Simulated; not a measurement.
## Charge state 0 of Be_Al-H in AlN (P6_3mc)

How does the lattice of AlN (P6_3mc) respond to Be_Al-H at charge 0, and which states lie at the filling edge? The model is a cell of 96 host atoms with 1 Be put on a site of the host and 1 H added.

Program: an electronic-structure code. Level of theory: plane-wave PAW DFT, PBE; relaxation and single points of a defect supercell. Results are calculated unless marked as measured.

Report form: the programs' logs are mostly left out.

### 1. Set-up

The cell holds 97 atoms: 47 Al, 48 N, 1 Be and 1 H. Its edges and angles: a = 10.844 Å, b = 10.844 Å, c = 10.036 Å, α = 90.0°, β = 90.0°, γ = 120.0°. It derives from AlN (space group P6_3mc). Nearest the centre at fractional (0.667, 0.667, 0.500): Be77 at 0.00 Å, H97 at 0.87 Å, N82 at 1.90 Å, N84 at 1.90 Å, N83 at 1.90 Å, N92 at 1.91 Å, Al73 at 3.09 Å, Al75 at 3.09 Å.

Known beforehand: the electronic dielectric constant, (4.48, 4.48, 4.70), and the static one, (8.29, 8.29, 9.84), computed on the host (DFPT, PBE).

The cell's shortest repeat is 10.0 Å.

### 2. Relaxation, PBE

Each atom starts 0.05 Å or so off its site in a random direction: a symmetric start keeps its symmetry, and would miss off-centre moves and Jahn–Teller distortions. Forces are taken at the zone centre alone.

The input, q0.relax_smeared/input.yaml:

```yaml
crystal:
  lattice:
    - [4.69544249, 2.71091498, 0.0]
    - [-4.69544249, 2.71091498, 0.0]
    - [0.0, 0.0, 5.01779134]
  atoms:
    - { symbol: Al, position: [0.0, 0.33333333, 0.50021897] }
    - { symbol: Al, position: [0.33333333, 0.0, 0.50021897] }
    - { symbol: Al, position: [0.66666667, 0.66666667, 0.50021897] }
    - { symbol: Al, position: [0.0, 0.66666667, 1.00021896] }
    - { symbol: Al, position: [0.33333333, 0.33333333, 1.00021896] }
    - { symbol: Al, position: [0.66666667, 0.0, 1.00021896] }
    - { symbol: "N", position: [0.0, 0.66666667, 0.38177103] }
    - { symbol: "N", position: [0.33333333, 0.33333333, 0.38177103] }
    - { symbol: "N", position: [0.66666667, 0.0, 0.38177103] }
    - { symbol: "N", position: [0.0, 0.33333333, 0.88177103] }
    - { symbol: "N", position: [0.33333333, 0.0, 0.88177103] }
    - { symbol: "N", position: [0.66666667, 0.66666667, 0.88177103] }
  supercell: [2, 2, 2]
  defects:
    - { substitution: { at: 76, symbol: Be } }
    - { interstitial: { symbol: H, position: [0.590757, 0.666667, 0.471628] } }
basis:
  ecutwfc: 420
  xc_grid: 2
hamiltonian:
  xc: pbe
kpoints:
  mp_grid: { grid: [1, 1, 1] }
scf:
  occupations: { method: fermi_dirac, width: 0.01 }
  max_iter: 80
output:
  forces: true
  charged_corrections:
    epsilon: [4.48, 4.48, 4.7]
    static_epsilon: [8.29, 8.29, 9.84]
    defect_position: [0.666667, 0.666667, 0.500109]
relax:
  f_tol: 0.01
  max_steps: 80
  random_displacement: { amplitude: 0.05, seed: 7826 }
checkpoint:
  write: "../q0.relax_smeared.run"
  compress: false
  write_wavefunctions: true
  write_every: 100000
```

Run with:

```
$ dft run input.yaml --threads 4 --pin off --max-ram 9420MiB --backend cpu --events-out ev --progress --plain --runs-dir out
```

Run time: 55 s. Hardware: 4 threads of Arm Neoverse V1, shared host; peak memory 1.2 GiB.

The steps of the relaxation:

| step | energy less that of the first step (eV) | largest force component (eV/Å) |
| --- | --- | --- |
| 1 | 0.0000 | 19.8974 |
| 2 | -5.5658 | 7.6231 |
| 3 | -7.7145 | 3.2312 |
| 4 | -8.4906 | 0.5815 |
| 5 | -8.5683 | 0.4719 |
| 6 | -8.5736 | 0.0266 |
| 7 | -8.5740 | 0.0129 |
| 8 | -8.5740 | 0.0025 |

The atoms that moved most (Å, from the sites as typed, ahead of the random displacement, the mean shift of all atoms taken out):

| atom | dx | dy | dz | length |
| --- | --- | --- | --- | --- |
| Be77 | 0.494 | 0.285 | 0.232 | 0.615 |
| H97 | -0.213 | -0.124 | -0.122 | 0.275 |
| N82 | -0.208 | -0.120 | -0.097 | 0.259 |
| Al73 | -0.042 | -0.024 | -0.090 | 0.102 |
| N83 | -0.032 | 0.075 | 0.058 | 0.100 |
| N84 | 0.049 | -0.064 | 0.058 | 0.100 |
| N92 | 0.049 | 0.028 | -0.059 | 0.082 |
| Al30 | -0.026 | -0.069 | 0.004 | 0.074 |

The largest force component ends at 0.0025 eV/Å, within the tolerance of 0.01 eV/Å. The energy fell by 8.57 eV, counted from the randomly displaced start.

The atoms nearest to the centre after the run:

| atom | distance (Å) |
| --- | --- |
| Be77 | 0.618 |
| H97 | 1.142 |
| N83 | 1.823 |
| N84 | 1.827 |
| N92 | 1.856 |
| N82 | 2.158 |
| Al85 | 3.024 |
| Al74 | 3.029 |
| Al75 | 3.031 |
| Al52 | 3.072 |
| Al54 | 3.077 |

Neighbours of the added atoms: H97: N82 1.02, Be77 1.76, Al73 2.33 Å.

### 3. Levels and charges at this geometry

This run also reports how far each state near the gap is spread.

The input, q0.point/input.yaml:

```yaml
crystal:
  checkpoint: "../q0.relax_smeared.run"
  host: checkpoint
basis:
  ecutwfc: 420
  xc_grid: 2
hamiltonian:
  xc: pbe
kpoints:
  mp_grid: { grid: [1, 1, 1] }
scf:
  occupations: { method: fermi_dirac, width: 0.01 }
  max_iter: 80
output:
  forces: true
  eigenvalues: true
  charged_corrections:
    epsilon: [4.48, 4.48, 4.7]
    static_epsilon: [8.29, 8.29, 9.84]
    defect_position: [0.666667, 0.666667, 0.500109]
  eigenstates: { localisation: true }
  populations: true
  band_densities: [{ bands: [v1, v1] }, { bands: [c1, c1] }]
  write_density: true
  write_potential: true
  volumetric_format: npy
  elf: true
checkpoint:
  read: "../q0.relax_smeared.run"
  write: "../q0.point.run"
  compress: false
  write_wavefunctions: false
  write_every: 100000
```

The job ended after 7.4 s (4 threads; peak memory 1.1 GiB; 27 s of CPU time).

States next to the filling edge at the first k-point, on the run's own zero (eigenstates.tsv). The participation number counts the atoms that a state is spread over, of 97; bands count from 0.

| spin | band | energy (eV) | occupation | participation | largest share on | share |
| --- | --- | --- | --- | --- | --- | --- |
| both | 186 | 6.375 | 2.00 | 34.5 | N92 | 0.06 |
| both | 187 | 6.397 | 2.00 | 29.0 | N83 | 0.10 |
| both | 188 | 6.430 | 2.00 | 31.6 | N92 | 0.12 |
| both | 189 | 6.672 | 2.00 | 60.0 | N32 | 0.02 |
| both | 190 | 6.694 | 2.00 | 58.8 | N92 | 0.03 |
| both | 191 | 6.893 | 2.00 | 59.4 | N84 | 0.03 |
| both | 192 | 10.915 | 0.00 | 95.8 | N94 | 0.01 |
| both | 193 | 11.618 | 0.00 | 22.6 | Be77 | 0.17 |
| both | 194 | 11.951 | 0.00 | 86.0 | Al29 | 0.02 |
| both | 195 | 11.995 | 0.00 | 72.3 | Al5 | 0.03 |
| both | 196 | 12.095 | 0.00 | 75.8 | Al74 | 0.02 |

Under PBE at the zone centre alone, the highest filled state is spread over 59 of 97 atoms, and the lowest empty one, 4.02 eV above it, is spread over 96 of 97 atoms.

Löwdin populations of the atoms near the centre, and their excess over far atoms of the same element, which can also hold differences between inequivalent host sites (the log counts sites from 0):

| atom | distance from the centre (Å) | electrons | excess |
| --- | --- | --- | --- |
| Be77 | 0.62 | 0.442 | - |
| H97 | 1.14 | 0.781 | - |
| N83 | 1.82 | 6.167 | 0.140 |
| N84 | 1.83 | 6.167 | 0.140 |
| N92 | 1.86 | 6.176 | 0.148 |
| N82 | 2.16 | 5.916 | -0.112 |
| Al85 | 3.02 | 1.921 | 0.011 |
| Al74 | 3.03 | 1.925 | 0.015 |

Smooth density of the highest filled band in the ac plane at fractional y = 0.667, through the centre, with atoms of Al and N and Be and H within 0.45 Å of it.

Ten steps, logarithmic in the rise over the least value, from '0' (0.000 Å⁻³) to '9' (0.054 Å⁻³), each cell a mean:
```
973100000000147973100000000148
952000000000037851000000000037
974100000000258963000000000258
653000000000146652000000000146
321133210000013320234320000013
002467531000000002467642100000
001479621000000001489841000000
000268510000000001379620000000
001478631000000012589841000000
001356520000000002467641000000
431123200000112100245420000124
752000000001245420011122111357
952000000001368631000111001258
973100000000147620000000000026
974200000000268741000011100147
653000000000245530000000000135
320133210000012210234310000012
002467531000000002477631000100
002489620000000001489731000000
000378520000000001488510000000
001478631000000002688620000000
000356520000000001466520000000
431123200000013321133200000023
864100000000146763100001001247
```
Columns run along a (10.8 Å), rows up along c (10.0 Å). Atoms in or near the plane, at fractional coordinates: Al at (0.00, 0.25), Al at (0.17, 0.50), N at (0.17, 0.19), N at (0.00, 0.44), Al at (0.00, 0.75), Al at (0.17, 0.00), N at (0.17, 0.69), N at (0.00, 0.94), Al at (0.50, 0.24), Be at (0.72, 0.52), N at (0.66, 0.19), N at (0.48, 0.43), Al at (0.50, 0.75), Al at (0.67, 0.00) and more.

Smooth density of the lowest empty band in the ac plane at fractional y = 0.667, through the centre, with atoms of Al and N and Be and H within 0.45 Å of it.

Values in units of 1e-2 Å⁻³, 13 rows by 16 columns, each cell a mean:
```
1.6 0.1 0.1 0.1 0.2 0.2 0.1 1.1 1.7 0.1 0.1 0.1 0.2 0.2 0.1 1.0
0.4 0.1 0.2 0.2 0.2 0.2 0.1 0.3 0.4 0.1 0.2 0.2 0.2 0.3 0.1 0.2
0.1 0.1 0.1 0.1 0.2 0.3 0.3 0.1 0.1 0.1 0.1 0.1 0.3 0.4 0.3 0.1
0.1 0.1 1.1 0.7 0.1 0.2 0.2 0.2 0.1 0.1 1.4 0.8 0.1 0.3 0.2 0.1
0.2 0.1 0.8 0.5 0.1 0.2 0.2 0.3 0.3 0.1 0.7 0.4 0.1 0.3 0.2 0.2
0.1 0.1 0.1 0.1 0.3 0.3 0.2 0.1 0.2 0.2 0.1 0.1 0.3 0.5 0.4 0.1
0.8 0.1 0.1 0.2 0.3 0.2 0.1 0.6 0.5 0.3 0.4 0.1 0.2 0.4 0.2 0.5
1.1 0.1 0.2 0.3 0.2 0.1 0.0 0.9 1.1 0.1 0.3 0.1 0.1 0.2 0.1 0.8
0.1 0.1 0.2 0.2 0.3 0.3 0.1 0.1 0.1 0.2 0.1 0.1 0.2 0.3 0.2 0.1
0.1 0.1 0.4 0.3 0.2 0.3 0.2 0.1 0.1 0.1 0.4 0.2 0.2 0.3 0.3 0.1
0.1 0.1 1.7 1.0 0.1 0.2 0.2 0.2 0.2 0.2 1.7 0.8 0.1 0.2 0.2 0.2
0.2 0.1 0.2 0.1 0.2 0.3 0.3 0.3 0.2 0.1 0.2 0.1 0.2 0.3 0.2 0.2
0.1 0.1 0.1 0.2 0.4 0.4 0.3 0.1 0.1 0.1 0.1 0.1 0.3 0.4 0.2 0.1
```
Columns run along a (10.8 Å), rows up along c (10.0 Å). Atoms in or near the plane, at fractional coordinates: Al at (0.00, 0.25), Al at (0.17, 0.50), N at (0.17, 0.19), N at (0.00, 0.44), Al at (0.00, 0.75), Al at (0.17, 0.00), N at (0.17, 0.69), N at (0.00, 0.94), Al at (0.50, 0.24), Be at (0.72, 0.52), N at (0.66, 0.19), N at (0.48, 0.43), Al at (0.50, 0.75), Al at (0.67, 0.00) and more.

Electrostatic potential energy in the ac plane at fractional y = 0.667, through the centre, with atoms of Al and N and Be and H within 0.45 Å of it. With pseudopotentials it is smooth inside the atoms' cores, unlike the true potential.

Ten even steps from '_' (-44 eV) to '@' (11 eV), each cell a mean:
```
__--##**####**##@@@@@@@@@@##::__--##**####**##@@@@@@@@@@##..
__::%%##****##%%@@@@@@@@@@**____::%%##****##%%@@@@@@@@@@**__
==##@@@@%%%%@@@@@@@@@@@@@@%%++--**@@@@%%%%@@@@@@@@@@@@@@%%++
##%%@@@@@@@@@@@@@@@@@@@@@@@@%%##%%@@@@@@@@@@@@@@@@@@@@@@%%##
##**##@@@@@@@@@@@@@@@@@@%%##******##@@@@@@@@@@@@@@@@@@%%##**
%%####%%%%##%%@@@@@@@@@@%%**##%%##**%%%%%%%%@@@@@@@@@@%%**##
##**##**::__==%%@@@@@@@@%%**##%%##**##--..--%%@@@@@@@@%%**##
**##%%**____::%%@@@@@@@@@@##******%%##..__..##@@@@@@@@@@%%**
%%@@@@%%++==##@@@@@@@@@@@@@@%%%%%%@@@@++--++%%@@@@@@@@@@@@%%
@@@@@@%%%%##%%@@@@@@@@@@@@@@@@@@@@@@@@@@%%####%%@@@@@@@@@@@@
@@@@%%##******##@@@@@@@@@@@@@@@@@@@@@@%%++::--**%%@@@@@@@@@@
##%%%%**##%%##**%%@@@@@@@@@@%%%%%%%%%%%%==....++%%@@@@@@@@%%
__--##**####**##@@@@@@@@%%==..--==..##%%##++++%%@@@@@@@@##::
__::%%##****##%%@@@@@@@@%%..____==++%%@@@@@@@@@@@@@@@@@@**__
==##@@@@%%%%@@@@@@@@@@@@@@++::==%%@@@@@@@@@@@@@@@@@@@@@@%%++
##%%@@@@@@@@@@@@@@@@@@@@@@%%##%%%%@@@@@@@@@@@@@@@@@@@@@@%%%%
****##@@@@@@@@@@@@@@@@@@%%##******%%@@@@@@@@@@@@@@@@@@%%##**
%%####%%%%##%%@@@@@@@@@@##**##%%**##%%####%%@@@@@@@@@@%%**%%
##**##**::__==%%@@@@@@@@##**##%%**##**..__==@@@@@@@@@@%%**##
**##%%**____::%%@@@@@@@@%%##******%%++____--%%@@@@@@@@@@##**
%%@@@@%%++==##@@@@@@@@@@@@@@%%%%%%@@%%++==##@@@@@@@@@@@@@@%%
@@@@@@%%####%%@@@@@@@@@@@@@@@@@@@@@@%%####%%@@@@@@@@@@@@@@@@
@@@@%%##******##@@@@@@@@@@@@@@@@@@%%##******##@@@@@@@@@@@@@@
##%%%%**##%%##**%%@@@@@@@@@@%%##%%%%**%%%%##**%%@@@@@@@@@@%%
```
Columns run along a (10.8 Å; values clipped at the 3rd and 97th percentile), rows up along c (10.0 Å). Atoms in or near the plane, at fractional coordinates: Al at (0.00, 0.25), Al at (0.17, 0.50), N at (0.17, 0.19), N at (0.00, 0.44), Al at (0.00, 0.75), Al at (0.17, 0.00), N at (0.17, 0.69), N at (0.00, 0.94), Al at (0.50, 0.24), Be at (0.72, 0.52), N at (0.66, 0.19), N at (0.48, 0.43), Al at (0.50, 0.75), Al at (0.67, 0.00) and more.

(Continued in part 2 of 2.)

[Logs are printed without paths, hosts, clocks, repeated set-up lines and the standing remarks that a program may print on its own settings, such as how far it seeks lower states.]

[Hosts, paths, dates, database ids (printed as entryN), source tags and the programs' standing remarks are cut or masked in the printed files.]

[A defect's name tells the site on which it was built; relaxed atoms can leave that site.]

[For some hosts the program warned that the k-mesh of the response run may be too coarse for force constants and the static dielectric constant; such warnings are not shown here.]
